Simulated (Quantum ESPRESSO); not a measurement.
# DyS: orders under biaxial strain

Aim: follow moments and order energies of DyS with biaxial strain.

Method: PBE with U = 6 eV on Dy f (atomic projectors); plane waves with SSSP 1.3 efficiency PBE potentials, no spin-orbit coupling, in Quantum ESPRESSO 7.5.

This is a report of a sequence of runs, with most program output left out.

### Step 1. Starting point

Symmetry: Fm-3m, No. 225, cubic system. Conventional cell: a = 5.503 Å, b = 5.503 Å, c = 5.503 Å, α = 90.00°, β = 90.00°, γ = 90.00°. Dy has 6 S at 2.75 Å nearest. Nearest to S lie 6 Dy at 2.75 Å. Farther neighbours and most contacts between anions are not listed.

The cell comes from Materials Project 2023-11-01, a database of computed structures, and need not be the stable phase.

### Step 2. Biaxial 0.94, ferro +

Lengths in the Cartesian xy plane scale by the factor; z is kept. Atoms keep their fractional places. Seeded atoms are those given a starting moment.

The input, pw.in:

```
&CONTROL
  calculation = 'scf'
  prefix = 'pwscf'
  outdir = './tmp'
  pseudo_dir = './pseudo'
  disk_io = 'nowf'
  tprnfor = .true.
  tstress = .true.
/
&SYSTEM
  ibrav = 0
  nat = 2
  ntyp = 2
  ecutwfc = 50
  ecutrho = 400
  nbnd = 22
  occupations = 'smearing'
  smearing = 'fd'
  degauss = 0.00734986
  nspin = 2
  starting_magnetization(1) = 0.25
  starting_magnetization(2) = 0
/
&ELECTRONS
  conv_thr = 4d-09
  electron_maxstep = 150
  mixing_beta = 0.3
/
ATOMIC_SPECIES
Dy    162.5000 Dy.paw.z_20.atompaw.wentzcovitch.v1.2.upf
S      32.0600 s_pbe_v1.4.uspp.F.UPF
CELL_PARAMETERS angstrom
   0.0000000000    2.5865619301    2.7516616278
   2.5865619301    0.0000000000    2.7516616278
   2.5865619301    2.5865619301    0.0000000000
ATOMIC_POSITIONS crystal
Dy      0.0000000000    0.0000000000    0.0000000000
S       0.5000000000    0.5000000000    0.5000000000
K_POINTS automatic
6 6 6 0 0 0
HUBBARD {atomic}
U Dy-4f 6.0000
```

The run is started by

```sh
$ OMP_NUM_THREADS=1 mpirun -n 2 pw.x -nk 2 -in pw.in > pw.out
```

Elapsed: 66 s, on 2 MPI ranks of Arm Neoverse V2, shared host; peak memory 0.49 GiB; 2.2 min of CPU time.

Spin moment in the atom's sphere by atom:

| atom | spin moment in the atom's sphere (μB) |
| --- | --- |
| Dy1 | 4.98 |
| S2 | -0.02 |

This step gave:

* smearing term TS: 0.01578 eV
* pressure: 20.90 GPa
* magnetization: 5.032 μB
* absolute magnetization: 5.086 μB
* final state: ferromagnetic

### Step 3. Biaxial 0.94, antiferro q=(0,1/2,1/2) +-

The wavevector q is in fractions of the reciprocal vectors of the crystal's primitive cell, as the cells of these inputs are built from it; moments change sign between cells as cos(2π q·R).

The input, pw.in:

```
&CONTROL
  calculation = 'scf'
  prefix = 'pwscf'
  outdir = './tmp'
  pseudo_dir = './pseudo'
  disk_io = 'nowf'
  tprnfor = .true.
  tstress = .true.
/
&SYSTEM
  ibrav = 0
  nat = 4
  ntyp = 3
  ecutwfc = 50
  ecutrho = 400
  nbnd = 35
  occupations = 'smearing'
  smearing = 'fd'
  degauss = 0.00734986
  nspin = 2
  starting_magnetization(1) = 0.25
  starting_magnetization(2) = -0.25
  starting_magnetization(3) = 0
/
&ELECTRONS
  conv_thr = 8d-09
  electron_maxstep = 150
  mixing_beta = 0.3
/
ATOMIC_SPECIES
Dy1   162.5000 Dy.paw.z_20.atompaw.wentzcovitch.v1.2.upf
Dy2   162.5000 Dy.paw.z_20.atompaw.wentzcovitch.v1.2.upf
S      32.0600 s_pbe_v1.4.uspp.F.UPF
CELL_PARAMETERS angstrom
   0.0000000000    2.5865619301    2.7516616278
   5.1731238603    0.0000000000    5.5033232556
   5.1731238603    2.5865619301    2.7516616278
ATOMIC_POSITIONS crystal
Dy1     0.0000000000    0.0000000000    0.0000000000
Dy2     0.0000000000    0.5000000000    0.0000000000
S       0.5000000000    0.0000000000    0.5000000000
S       0.5000000000    0.5000000000    0.5000000000
K_POINTS automatic
6 3 6 0 0 0
HUBBARD {atomic}
U Dy1-4f 6.0000
U Dy2-4f 6.0000
```

Wall time 8.7 min (2 MPI ranks); peak memory 0.96 GiB.

Residual by cycle:

cycle, log10 residual and a bar from the least value:
```
        1        1.6 ##############################
        5        0.9 #########################
        9        1.1 ###########################
       13        1.0 ##########################
       17        0.7 ########################
       21        1.1 ##########################
       26       -0.9 ##############
       30       -1.2 ###########
       34       -1.9 #######
       38       -2.1 #####
       42       -2.6 ##
       46       -3.0
```

The run was cut off at its time limit.

After 46 cycles the residual stands at 0.0011.

### Step 4. Biaxial 0.94, no spin polarisation

The input, pw.in:

```
&CONTROL
  calculation = 'scf'
  prefix = 'pwscf'
  outdir = './tmp'
  pseudo_dir = './pseudo'
  disk_io = 'nowf'
  tprnfor = .true.
  tstress = .true.
/
&SYSTEM
  ibrav = 0
  nat = 2
  ntyp = 2
  ecutwfc = 50
  ecutrho = 400
  nbnd = 20
  occupations = 'smearing'
  smearing = 'fd'
  degauss = 0.00734986
/
&ELECTRONS
  conv_thr = 4d-09
  electron_maxstep = 150
  mixing_beta = 0.3
/
ATOMIC_SPECIES
Dy    162.5000 Dy.paw.z_20.atompaw.wentzcovitch.v1.2.upf
S      32.0600 s_pbe_v1.4.uspp.F.UPF
CELL_PARAMETERS angstrom
   0.0000000000    2.5865619301    2.7516616278
   2.5865619301    0.0000000000    2.7516616278
   2.5865619301    2.5865619301    0.0000000000
ATOMIC_POSITIONS crystal
Dy      0.0000000000    0.0000000000    0.0000000000
S       0.5000000000    0.5000000000    0.5000000000
K_POINTS automatic
6 6 6 0 0 0
HUBBARD {atomic}
U Dy-4f 6.0000
```

Elapsed: 55 s, on 2 MPI ranks; peak memory 0.44 GiB.

Read from the output:

| Quantity | Value |
| --- | --- |
| smearing term TS | 0.3699 eV |
| pressure | 22.16 GPa |
| final state | non-magnetic (no spin polarisation) |

### Step 5. Biaxial 1.04, no spin polarisation

Edit pw.in of step 4 so:

```diff
@@ -29,5 +29,5 @@
 CELL_PARAMETERS angstrom
-   0.0000000000    2.5865619301    2.7516616278
-   2.5865619301    0.0000000000    2.7516616278
-   2.5865619301    2.5865619301    0.0000000000
+   0.0000000000    2.8617280929    2.7516616278
+   2.8617280929    0.0000000000    2.7516616278
+   2.8617280929    2.8617280929    0.0000000000
 ATOMIC_POSITIONS crystal
```

It took 20 s on 2 MPI ranks; peak memory 0.52 GiB.

Residual by cycle:

cycle, log10 residual and a bar:
```
        1        1.4 ###############
        2        2.6 ##############################
        3        0.6 #####
        4        0.6 #####
        5        0.7 #####
        6        0.7 ######
        7        0.7 ######
        8        0.2 
        9        2.1 ########################
       10        1.7 ###################
```

The run was cut off at its time limit.

After 10 cycles the residual stands at 54.

### Step 6. All points

The runs not shown differ from these in the moved quantity alone.

States, by row:

| biaxial | ferro + | antiferro q=(0,1/2,1/2) +- | no spin polarisation |
| --- | --- | --- | --- |
| 0.94 | ferromagnetic | - | non-magnetic |
| 0.96 | ferromagnetic | - | non-magnetic |
| 0.98 | ferromagnetic | - | non-magnetic |
| 1 | ferromagnetic | - | non-magnetic |
| 1.02 | ferromagnetic | - | - |
| 1.04 | - | - | - |
| 1.06 | - | - | - |

Table of largest site moment by biaxial:

| biaxial (factor) | largest site moment (μB) |
| --- | --- |
| 0.9400 | 4.98 |
| 0.9600 | 4.99 |
| 0.9800 | 4.99 |
| 1.0000 | 4.28 |
| 1.0200 | 4.95 |
| 1.0400 | - |
| 1.0600 | - |

Table of energy less that of the parallel start by biaxial:

| biaxial (factor) | energy less that of the parallel start (meV a seeded atom) |
| --- | --- |
| 0.9400 | 8681 |
| 0.9600 | 7689 |
| 0.9800 | 7660 |
| 1.0000 | 6824 |
| 1.0200 | - |
| 1.0400 | - |
| 1.0600 | - |

Energy over the lowest against biaxial; values in meV an atom:

| biaxial (factor) | ferro + | no spin polarisation |
| --- | --- | --- |
| 0.9400 | 190 | 4530 |
| 0.9600 | 84.7 | 3929 |
| 0.9800 | 23.6 | 3854 |
| 1.0000 | 398 | 3810 |
| 1.0200 | 0 | - |
| 1.0400 | - | - |
| 1.0600 | - | - |

### Step 7. Summary of results

| Item | Value |
| --- | --- |
| moment, parallel start | 4.28 to 4.99 μB |
| states met from these starts | ferromagnetic |

The moment of the parallel start goes from 4.98 μB at 0.94 to 4.95 μB at 1.02, by way of 4.28 μB. The net moment of the cell goes from 5.03 to 5.00 μB. The radius of the spheres follows the nearest distance, so part of the change of the site moments is the spheres'. No run of the start antiferro q=(0,1/2,1/2) +- finished, so no opposed order was had. Dashes mark runs that did not finish or were not started for lack of time. Open 4f shells have many stationary orbital fillings, so the state need not be the lowest, and spin-only moments miss the orbital part. Energies are free energies at an electronic temperature of 1160 K, which lowers moments and differences where the moments are itinerant.

[Logs and program files are shortened in this print: banners, set-up blocks, solver, clock and traceback lines can be left out without a mark of their own.]

[Logs are printed without paths, hosts, clocks, repeated set-up lines and the standing remarks that a program may print on its own settings, such as how far it seeks lower states.]

[Hosts, paths, dates, database ids (printed as entryN), source tags and the programs' standing remarks are cut or masked in the printed files.]

[Where a cell is said to come from a database of computed structures, the database is the Materials Project.]
